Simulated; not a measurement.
# Al2O3 (R-3c): the host for defect calculations

Aim: the runs on the perfect crystal Al2O3 (R-3c) that a defect calculation needs first.

Calculated with an electronic-structure code; plane-wave PAW DFPT, PBE; dielectric tensors, Born charges and zone-centre modes of the host, in the first sound run; inputs show where later runs differ.

## (1) Set-up

The structure is trigonal, space group R-3c (No. 167). Conventional cell: a = 4.809 Å, b = 4.809 Å, c = 13.125 Å, α = 90.00°, β = 90.00°, γ = 120.00°. Nearest to Al lie 6 O at 1.87 to 1.99 Å. O has 4 Al at 1.87 to 1.99 Å nearest. Farther neighbours and most contacts between anions are not listed.

## (2) Dielectric tensors of the host

The response to a uniform electric field gives the electronic dielectric tensor.

The input, eps/input.yaml:

```yaml
crystal:
  lattice:
    - [2.4042800346, 1.3881117252, 4.3749572573]
    - [-2.4042800346, 1.3881117252, 4.3749572573]
    - [0.0, -2.7762234504, 4.3749572573]
  atoms:
    - { symbol: Al, position: [0.6478754361, 0.6478754361, 0.6478754361] }
    - { symbol: Al, position: [0.8521245639, 0.8521245639, 0.8521245639] }
    - { symbol: Al, position: [0.1478754361, 0.1478754361, 0.1478754361] }
    - { symbol: Al, position: [0.3521245639, 0.3521245639, 0.3521245639] }
    - { symbol: O, position: [0.4438356029, 0.0561643971, 0.75] }
    - { symbol: O, position: [0.9438356029, 0.25, 0.5561643971] }
    - { symbol: O, position: [0.0561643971, 0.75, 0.4438356029] }
    - { symbol: O, position: [0.75, 0.4438356029, 0.0561643971] }
    - { symbol: O, position: [0.25, 0.5561643971, 0.9438356029] }
    - { symbol: O, position: [0.5561643971, 0.9438356029, 0.25] }
basis:
  ecutwfc: 420
hamiltonian:
  xc: pbe
kpoints:
  mp_grid: { grid: [6, 6, 6] }
scf:
  occupations: { method: fixed }
  max_iter: 100
phonons:
  method: dfpt
  dielectric: true
  rigid_motions: translations
```

Command:

```console
dft run input.yaml --threads 4 --pin off --max-ram 7536MiB --backend cpu --events-out ev --progress --plain --runs-dir out
```

Numbers of over 12 decimals in the logs are rounded to 6 here.

The log of the run:

```text
[... repeated set-up lines and file paths are left out, and long positions are rounded to six places ...]
Engine: dft, x86_64-unknown-linux-gnu
Pseudopotentials: kind: paw
Pseudopotential: Al, paw, valence charge 3, recommended cutoff 420 eV (normal), Al.paw
Pseudopotential: O, paw, valence charge 6, recommended cutoff 420 eV (normal), O.paw
Functional definition: PBE
  parameter kappa = 0.804
  parameter beta = 0.066725
  exchange = pbe_x(kappa = kappa, mu = beta*pi^2/3)
  correlation = pbe_c(beta = beta)
Crystal: 10 atoms, lattice volume = 87.606 Å³
Basis set: ecut = 420 eV, 1707 PW (Γ), exchange–correlation on 72×72×72 points (8 copies of the dense FFT grid, shifted against one another)
Bands: 34, of which v1, the nominal top of the filled ones, is band 24 counted from 1 (23 counted from 0)
Symmetry: 12 space group operations
k-points: 112 of 216 (irreducible under 1 space group operation, time reversal used)
Non-local potential: Al, projectors of the file, l = 0: 2, l = 1: 2, l = 2: 1
Non-local potential: O, projectors of the file, l = 0: 2, l = 1: 2, l = 2: 1
PAW form: soft (Blöchl's): semilocal exchange-correlation on the pseudo side does not see the compensation charge
PAW one-centre angular grid: Al, 110 points (default); XC on 64 Gauss nodes
PAW one-centre angular grid: O, 110 points (default); XC on 64 Gauss nodes
Initial density: superposition of atomic densities (neutral atoms: chi_scale 0, normalization atom), corrected by the library's trained network
Initial wavefunctions: pseudopotential atomic-orbital guess
Functional: x = pbe(κ = 0.804, μ = 0.219515), c = pbe(β = 0.066725)
SCF iter   1: F=—  HF=-5569.606544 eV  |F-HF|=—  |Δ(HF+E_count)|=         —  Δρ=1.67e-3  dr2=1.28e-3  ethr=1.77e-3  ⟨swp⟩=5.1  Hψ=15147  notcnv=0  defer=802
preconditioner: auto → Resta (q_TF=auto, 2.468 Å⁻¹)  ε∞=3.5  [insulator: Δε(μ)=5.843 eV  Ē_g=17.256 eV  n_scr=20 (ndim 8)  ℏωp=27.5 eV  f_vac=0.000  ε∞_Penn≈3.5]
SCF iter   2: F=—  HF=-5569.608237 eV  |F-HF|=—  |Δ(HF+E_count)|=   1.69e-3  Δρ=8.65e-4  dr2=2.92e-4  ethr=2.66e-6  ⟨swp⟩=2.4  Hψ=7668  notcnv=0  defer=896
SCF iter   3: F=—  HF=-5569.608841 eV  |F-HF|=—  |Δ(HF+E_count)|=   6.04e-4  Δρ=2.18e-4  dr2=2.55e-5  ethr=6.08e-7  ⟨swp⟩=2.0  Hψ=5596  notcnv=0  defer=896
SCF iter   4: F=—  HF=-5569.608871 eV  |F-HF|=—  |Δ(HF+E_count)|=   2.99e-5  Δρ=4.96e-5  dr2=1.19e-6  ethr=5.30e-8  ⟨swp⟩=2.0  Hψ=5365  notcnv=0  defer=786
SCF iter   5: F=—  HF=-5569.608873 eV  |F-HF|=—  |Δ(HF+E_count)|=   2.68e-6  Δρ=1.28e-5  dr2=7.31e-8  ethr=2.47e-9  ⟨swp⟩=2.0  Hψ=6020  notcnv=0  defer=629
SCF iter   6: F=—  HF=-5569.608873 eV  |F-HF|=—  |Δ(HF+E_count)|=   1.30e-8  Δρ=2.30e-6  dr2=2.72e-9  ethr=1.52e-10  ⟨swp⟩=2.0  Hψ=5372  notcnv=0  defer=629
SCF iter   7: F=-5569.608873 eV  HF=-5569.608873 eV  |F-HF|=4.55e-12  |Δ(HF+E_count)|=   1.68e-9  Δρ=3.38e-7  dr2=6.95e-11  ethr=1.00e-12  ⟨swp⟩=14.2  Hψ=30060  notcnv=0
SCF 1 converged in 7 iterations: F = -5569.608873 eV  dr2 = 6.95e-11
  greatest PAW one-centre occupation: 0.858 electrons in one spin orbital (limit 2), on the O atom at site 9 (counted from 0), in its partial waves of l = 0
NSCF: frozen V_eff on 6 k-points
DFPT response loops at Γ: preconditioner auto → none (the input reference at scf.mixing.eps_inf says where Resta's filter doesn't serve); β = 0.50; Broyden in place of MSR1
SCF converged after 7 iterations
Free energy (F): -5569.608873 eV
Harris-Foulkes:  -5569.608873 eV  (|F-HF|=4.55e-12)
Internal energy: -5569.608873 eV  (E = F + TS)
E sigma→0 (E₀):  -5569.608873 eV
Fermi energy:    7.358181 eV
--- Per-component energies (eV) ---
  E_band       = 52.927418
  E_kinetic    = 1178.338445
  E_local      = -2008.520918  (includes V_loc(G=0)·N_el)
  E_nonlocal   = 323.390287
  E_hartree    = 743.833614
  E_xc         = -612.292769
  E_vxc        = -695.390718  (∫ρ·V_xc dr)
  E_paw        = -2820.980039  (= ΣΔE_a)
  E_vpaw       = -232.572071  (= ΣTr[D̂ρ^β])
  E_aug_tail   = 0.015143  (compensation charges beyond the density's cutoff)
  E_ewald      = -2373.392637
  E_smearing   = -0.000000  (= −TS)
  E_closure    = -0.000000  (closes the sum)
  Σ components = -5569.608873   (vs F -5569.608873, Δ=0.00e0)
--- Band table (eV; the first three rows and the last of 112) ---
  k-point 0: bands = ["-11.6328", "-9.4213", "-9.1590", "-9.1590", [... 26 left out ...] "19.5275", "19.5275", "19.6204", "20.5191"]
  k-point 1: bands = ["-11.4956", "-9.4903", "-9.2346", "-9.1847", [... 26 left out ...] "19.6315", "19.7578", "20.0616", "20.0743"]
  [... further k-points left out ...]
--- Phonons (Γ-DFPT): 5 representative perturbations + reference, on 112 of 216 k-points (Σ response iterations 18) ---
  k mesh reduced under 1 symmetry operation, with k and −k counted as one. Each operation leaves every solved perturbation unchanged. A smaller set is not considered because the run solves the response to a homogeneous field
  ASR residual: 1.215e-4 → 0.000e0 eV/Å²; symmetrization residual: 5.663e-5 eV/Å²
  ASR residual per site (eV/Å²): 2.52e-5 2.52e-5 2.52e-5 2.52e-5 1.21e-4 1.17e-4 1.17e-4 1.17e-4 1.17e-4 1.21e-4
  Γ frequencies (cm⁻¹): 0.00 0.00 0.00 284.82 358.58 358.58 363.19 363.19 373.63 394.31 406.01 406.01 414.36 414.36 424.84 424.84 510.71 536.51 536.51 548.99 549.93 549.93 577.49 601.21 601.21 609.39 663.38 712.28 712.28 718.02
  ε∞ (high-frequency dielectric tensor):
        3.285386    -0.000000     0.000000
       -0.000000     3.285386    -0.000000
        0.000000    -0.000000     3.251713
  ε⁰ (static dielectric tensor: ions relaxed, cell fixed):
       10.176850     0.000000     0.000000
        0.000000    10.176850     0.000000
        0.000000     0.000000    12.532094
  ε⁰ − ε∞ (ionic part):
        6.891464     0.000000     0.000000
        0.000000     6.891464     0.000000
        0.000000     0.000000     9.280381
  softest optical mode at Γ: 284.82 cm⁻¹; the repairs (sum rule, projections) moved no ω² at Γ by more than (5.70 cm⁻¹)²
  Born effective charges Z* (e; rows j = field, columns β = displacement):
    site 0:
         2.99736   -0.03520    0.00000
         0.03520    2.99736    0.00000
         0.00000    0.00000    2.96562
    site 1:
         2.99736    0.03520    0.00000
        -0.03520    2.99736   -0.00000
         0.00000    0.00000    2.96562
    site 2:
         2.99736    0.03520    0.00000
        -0.03520    2.99736   -0.00000
         0.00000    0.00000    2.96562
    site 3:
         2.99736   -0.03520    0.00000
         0.03520    2.99736    0.00000
         0.00000    0.00000    2.96562
    site 4:
        -2.09912    0.00000   -0.00000
         0.00000   -1.89736    0.27840
        -0.00000    0.37499   -1.97708
    site 5:
        -1.94780   -0.08736    0.24110
        -0.08736   -2.04868   -0.13920
         0.32475   -0.18749   -1.97708
    site 6:
        -1.94780   -0.08736    0.24110
        -0.08736   -2.04868   -0.13920
         0.32475   -0.18749   -1.97708
    site 7:
        -1.94780    0.08736   -0.24110
         0.08736   -2.04868   -0.13920
        -0.32475   -0.18749   -1.97708
    site 8:
        -1.94780    0.08736   -0.24110
         0.08736   -2.04868   -0.13920
        -0.32475   -0.18749   -1.97708
    site 9:
        -2.09912    0.00000   -0.00000
         0.00000   -1.89736    0.27840
        -0.00000    0.37499   -1.97708
  Z* charge neutrality: 8.585e-5 e pre-enforcement
  k-mesh period / interband length: 28.9 Å / 1.29 Å = 22.36 at k = (0.0000, 0.0000, 0.0000), direct gap 5.852 eV — 14 or more, which is no proof of convergence
  optical modes at Γ without the LO–TO term, one row a degenerate level:
      ω (cm⁻¹)  modes    IR ((D/Å)²/amu)
        284.82      1             0.0000
[...]
optical modes at Γ + LO–TO along q̂ = [1.0000, 0.0000, 0.0000]:
      ω (cm⁻¹)  modes    IR ((D/Å)²/amu)
[...]
optical modes at Γ + LO–TO along q̂ = [0.0000, 1.0000, 0.0000]:
      ω (cm⁻¹)  modes    IR ((D/Å)²/amu)
[...]
optical modes at Γ + LO–TO along q̂ = [0.0000, 0.0000, 1.0000]:
      ω (cm⁻¹)  modes    IR ((D/Å)²/amu)
[...]
424.84      2             0.0000
        482.92      1             1.8447
        510.71      1             0.0000
        536.51      2            80.3482
        549.93      2             0.0000
        577.49      1             0.0000
        601.21      2             4.7589
        609.39      1             0.0000
        663.38      1             0.0000
        712.28      2             0.0000
        718.02      1             0.0000
        833.86      1            63.2721
```

Wall time 26 s (4 threads of AMD EPYC 9R45, shared host); peak memory 1.6 GiB; 99 s of CPU time.

The column dr2 measures how far the density is from self-consistency, as an energy; F and HF (Harris–Foulkes) agree once it is small.

Electronic dielectric tensor:

```
3.29 0.00 0.00
0.00 3.29 0.00
0.00 0.00 3.25
```

Static dielectric tensor:

```
10.18  0.00  0.00
 0.00 10.18  0.00
 0.00  0.00 12.53
```

The principal values of the electronic dielectric tensor are 3.25, 3.29 and 3.29. The principal values of the static dielectric tensor are 10.18, 10.18 and 12.53.

## (3) Primitive cell on a dense mesh

A dense mesh gives the host's converged energy, against which the supercell's sampling is tested.

This step: plane-wave PAW DFT, PBE; single point of the host's primitive cell on a dense mesh.

dense/input.yaml, as its differences from eps/input.yaml of step 2:

```diff
@@ -18,2 +18,3 @@
   ecutwfc: 420
+  xc_grid: 2
 hamiltonian:
@@ -21,9 +22,5 @@
 kpoints:
-  mp_grid: { grid: [6, 6, 6] }
+  mp_grid: { grid: [7, 7, 7] }
 scf:
-  occupations: { method: fixed }
-  max_iter: 100
-phonons:
-  method: dfpt
-  dielectric: true
-  rigid_motions: translations
+  occupations: { method: fermi_dirac, width: 0.01 }
+  max_iter: 80
```

The log of the run:

```text
[...]
Crystal: 10 atoms, lattice volume = 87.606 Å³
Basis set: ecut = 420 eV, 1707 PW (Γ), exchange–correlation on 72×72×72 points (8 copies of the dense FFT grid, shifted against one another)
Bands: 34, of which v1, the nominal top of the filled ones, is band 24 counted from 1 (23 counted from 0)
Symmetry: 12 space group operations
[...]
k-points: 44 of 343
[...]
SCF iter   1: F=—  HF=-5569.606672 eV  |F-HF|=—  |Δ(HF+E_count)|=         —  Δρ=1.67e-3  dr2=1.27e-3  ethr=1.77e-3  ⟨swp⟩=7.6  Hψ=7930  notcnv=0  defer=2
[...]
SCF iter   3: F=—  HF=-5569.608902 eV  |F-HF|=—  |Δ(HF+E_count)|=   6.02e-4  Δρ=2.23e-4  dr2=2.66e-5  ethr=6.16e-7  ⟨swp⟩=2.0  Hψ=2384  notcnv=0  defer=128
automatic band count: iteration 3 solves 33 bands in place of 34: the levels show a gap, and the empty bands left out lie too high to hold charge; the band table lists the bands solved (type scf.n_extra_bands for more)
SCF iter   4: F=—  HF=-5569.608966 eV  |F-HF|=—  |Δ(HF+E_count)|=   6.45e-5  Δρ=5.14e-5  dr2=1.24e-6  ethr=5.54e-8  ⟨swp⟩=2.0  Hψ=2138  notcnv=0  defer=128
[...]
SCF iter   6: F=-5569.608967 eV  HF=-5569.608967 eV  |F-HF|=1.72e-9  |Δ(HF+E_count)|=   1.47e-8  Δρ=2.60e-6  dr2=3.20e-9  ethr=1.63e-10  ⟨swp⟩=1.0  Hψ=3743  notcnv=0
SCF 1 converged in 6 iterations: F = -5569.608967 eV  dr2 = 3.20e-9
[...]
SCF converged after 6 iterations
Free energy (F): -5569.608967 eV
[...]
Internal energy: -5569.608967 eV  (E = F + TS)
E sigma→0 (E₀):  -5569.608967 eV
Fermi energy:    10.288546 eV
[...]
```

It took 0.51 s on 4 threads; peak memory 0.5 GiB; 1.8 s of CPU time.

## (4) Self-consistent run

This step: plane-wave PAW DFT, PBE; single point of the defect-free supercell, a test of its k-points.

System of this step: Al2O3 (R-3c). The cell holds 80 atoms: 32 Al and 48 O. Its edges and angles: a = 10.363 Å, b = 10.363 Å, c = 10.363 Å, α = 55.3°, β = 55.3°, γ = 55.3°.

The input, pristine.sampling/input.yaml:

```yaml
crystal:
  lattice:
    - [4.8085600693, 2.7762234504, 8.7499145145]
    - [-4.8085600693, 2.7762234504, 8.7499145145]
    - [0.0, -5.5524469008, 8.7499145145]
  atoms:
    - { symbol: Al, position: [0.323937718, 0.323937718, 0.323937718] }
    - { symbol: Al, position: [0.426062282, 0.426062282, 0.426062282] }
    - { symbol: Al, position: [0.073937718, 0.073937718, 0.073937718] }
    - { symbol: Al, position: [0.176062282, 0.176062282, 0.176062282] }
    - { symbol: O, position: [0.2219178014, 0.0280821986, 0.375] }
    - { symbol: O, position: [0.4719178014, 0.125, 0.2780821986] }
    - { symbol: O, position: [0.0280821986, 0.375, 0.2219178014] }
    - { symbol: O, position: [0.375, 0.2219178014, 0.0280821986] }
    - { symbol: O, position: [0.125, 0.2780821986, 0.4719178014] }
    - { symbol: O, position: [0.2780821986, 0.4719178014, 0.125] }
    - { symbol: Al, position: [0.323937718, 0.323937718, 0.823937718] }
    - { symbol: Al, position: [0.426062282, 0.426062282, 0.926062282] }
    - { symbol: Al, position: [0.073937718, 0.073937718, 0.573937718] }
    - { symbol: Al, position: [0.176062282, 0.176062282, 0.676062282] }
    - { symbol: O, position: [0.2219178014, 0.0280821986, 0.875] }
    - { symbol: O, position: [0.4719178014, 0.125, 0.7780821985] }
    - { symbol: O, position: [0.0280821986, 0.375, 0.7219178015] }
    - { symbol: O, position: [0.375, 0.2219178014, 0.5280821986] }
    - { symbol: O, position: [0.125, 0.2780821986, 0.9719178014] }
    - { symbol: O, position: [0.2780821986, 0.4719178014, 0.625] }
    - { symbol: Al, position: [0.323937718, 0.823937718, 0.323937718] }
    - { symbol: Al, position: [0.426062282, 0.926062282, 0.426062282] }
    - { symbol: Al, position: [0.073937718, 0.573937718, 0.073937718] }
    - { symbol: Al, position: [0.176062282, 0.676062282, 0.176062282] }
    - { symbol: O, position: [0.2219178014, 0.5280821986, 0.375] }
    - { symbol: O, position: [0.4719178014, 0.625, 0.2780821986] }
    - { symbol: O, position: [0.0280821986, 0.875, 0.2219178014] }
    - { symbol: O, position: [0.375, 0.7219178015, 0.0280821986] }
    - { symbol: O, position: [0.125, 0.7780821985, 0.4719178014] }
    - { symbol: O, position: [0.2780821986, 0.9719178014, 0.125] }
    - { symbol: Al, position: [0.323937718, 0.823937718, 0.823937718] }
    - { symbol: Al, position: [0.426062282, 0.926062282, 0.926062282] }
    - { symbol: Al, position: [0.073937718, 0.573937718, 0.573937718] }
    - { symbol: Al, position: [0.176062282, 0.676062282, 0.676062282] }
    - { symbol: O, position: [0.2219178014, 0.5280821986, 0.875] }
    - { symbol: O, position: [0.4719178014, 0.625, 0.7780821985] }
    - { symbol: O, position: [0.0280821986, 0.875, 0.7219178015] }
    - { symbol: O, position: [0.375, 0.7219178015, 0.5280821986] }
    - { symbol: O, position: [0.125, 0.7780821985, 0.9719178014] }
    - { symbol: O, position: [0.2780821986, 0.9719178014, 0.625] }
    - { symbol: Al, position: [0.823937718, 0.323937718, 0.323937718] }
    - { symbol: Al, position: [0.926062282, 0.426062282, 0.426062282] }
    - { symbol: Al, position: [0.573937718, 0.073937718, 0.073937718] }
    - { symbol: Al, position: [0.676062282, 0.176062282, 0.176062282] }
    - { symbol: O, position: [0.7219178015, 0.0280821986, 0.375] }
    - { symbol: O, position: [0.9719178014, 0.125, 0.2780821986] }
    - { symbol: O, position: [0.5280821986, 0.375, 0.2219178014] }
    - { symbol: O, position: [0.875, 0.2219178014, 0.0280821986] }
    - { symbol: O, position: [0.625, 0.2780821986, 0.4719178014] }
    - { symbol: O, position: [0.7780821985, 0.4719178014, 0.125] }
    - { symbol: Al, position: [0.823937718, 0.323937718, 0.823937718] }
    - { symbol: Al, position: [0.926062282, 0.426062282, 0.926062282] }
    - { symbol: Al, position: [0.573937718, 0.073937718, 0.573937718] }
    - { symbol: Al, position: [0.676062282, 0.176062282, 0.676062282] }
    - { symbol: O, position: [0.7219178015, 0.0280821986, 0.875] }
    - { symbol: O, position: [0.9719178014, 0.125, 0.7780821985] }
    - { symbol: O, position: [0.5280821986, 0.375, 0.7219178015] }
    - { symbol: O, position: [0.875, 0.2219178014, 0.5280821986] }
    - { symbol: O, position: [0.625, 0.2780821986, 0.9719178014] }
    - { symbol: O, position: [0.7780821985, 0.4719178014, 0.625] }
    - { symbol: Al, position: [0.823937718, 0.823937718, 0.323937718] }
    - { symbol: Al, position: [0.926062282, 0.926062282, 0.426062282] }
    - { symbol: Al, position: [0.573937718, 0.573937718, 0.073937718] }
    - { symbol: Al, position: [0.676062282, 0.676062282, 0.176062282] }
    - { symbol: O, position: [0.7219178015, 0.5280821986, 0.375] }
    - { symbol: O, position: [0.9719178014, 0.625, 0.2780821986] }
    - { symbol: O, position: [0.5280821986, 0.875, 0.2219178014] }
    - { symbol: O, position: [0.875, 0.7219178015, 0.0280821986] }
    - { symbol: O, position: [0.625, 0.7780821985, 0.4719178014] }
    - { symbol: O, position: [0.7780821985, 0.9719178014, 0.125] }
    - { symbol: Al, position: [0.823937718, 0.823937718, 0.823937718] }
    - { symbol: Al, position: [0.926062282, 0.926062282, 0.926062282] }
    - { symbol: Al, position: [0.573937718, 0.573937718, 0.573937718] }
    - { symbol: Al, position: [0.676062282, 0.676062282, 0.676062282] }
    - { symbol: O, position: [0.7219178015, 0.5280821986, 0.875] }
    - { symbol: O, position: [0.9719178014, 0.625, 0.7780821985] }
    - { symbol: O, position: [0.5280821986, 0.875, 0.7219178015] }
    - { symbol: O, position: [0.875, 0.7219178015, 0.5280821986] }
    - { symbol: O, position: [0.625, 0.7780821985, 0.9719178014] }
    - { symbol: O, position: [0.7780821985, 0.9719178014, 0.625] }
basis:
  ecutwfc: 420
  xc_grid: 2
hamiltonian:
  xc: pbe
kpoints:
  mp_grid: { grid: [1, 1, 1] }
scf:
  occupations: { method: fermi_dirac, width: 0.01 }
  max_iter: 80
```

The log of the run:

```text
[...]
Crystal: 80 atoms, lattice volume = 700.849 Å³
Basis set: ecut = 420 eV, 13757 PW (Γ), exchange–correlation on 144×144×144 points (8 copies of the dense FFT grid, shifted against one another)
Bands: 272, of which v1, the nominal top of the filled ones, is band 192 counted from 1 (191 counted from 0)
Symmetry: 96 space group operations
[...]
k-points: 1
[...]
SCF iter   1: F=—  HF=-44556.415830 eV  |F-HF|=—  |Δ(HF+E_count)|=         —  Δρ=1.63e-3  dr2=8.19e-3  ethr=1.77e-3  ⟨swp⟩=6.0  Hψ=1190  notcnv=0  defer=38
[...]
SCF iter   6: F=-44556.432253 eV  HF=-44556.432252 eV  |F-HF|=1.92e-8  |Δ(HF+E_count)|=   8.82e-7  Δρ=2.27e-6  dr2=2.23e-8  ethr=1.70e-10  ⟨swp⟩=1.0  Hψ=611  notcnv=0
SCF 1 converged in 6 iterations: F = -44556.432253 eV  dr2 = 2.23e-8
[...]
SCF converged after 6 iterations
Free energy (F): -44556.432253 eV
[...]
Internal energy: -44556.432253 eV  (E = F + TS)
E sigma→0 (E₀):  -44556.432253 eV
Fermi energy:    10.291082 eV
[...]
```

Elapsed: 1.2 s, on 4 threads; peak memory 0.96 GiB; 4.2 s of CPU time.

This step gave:

- energy over dense mesh: 0.005494 eV/atom

(Continued in part 2 of 3.)

[Logs are printed without paths, hosts, clocks, repeated set-up lines and the standing remarks that a program may print on its own settings, such as how far it seeks lower states.]

[Hosts, paths, dates, database ids (printed as entryN), source tags and the programs' standing remarks are cut or masked in the printed files.]

[Runs of the host that timed out are not shown.]

[For some hosts the program warned that the k-mesh of the response run may be too coarse for force constants and the static dielectric constant; such warnings are not always shown.]
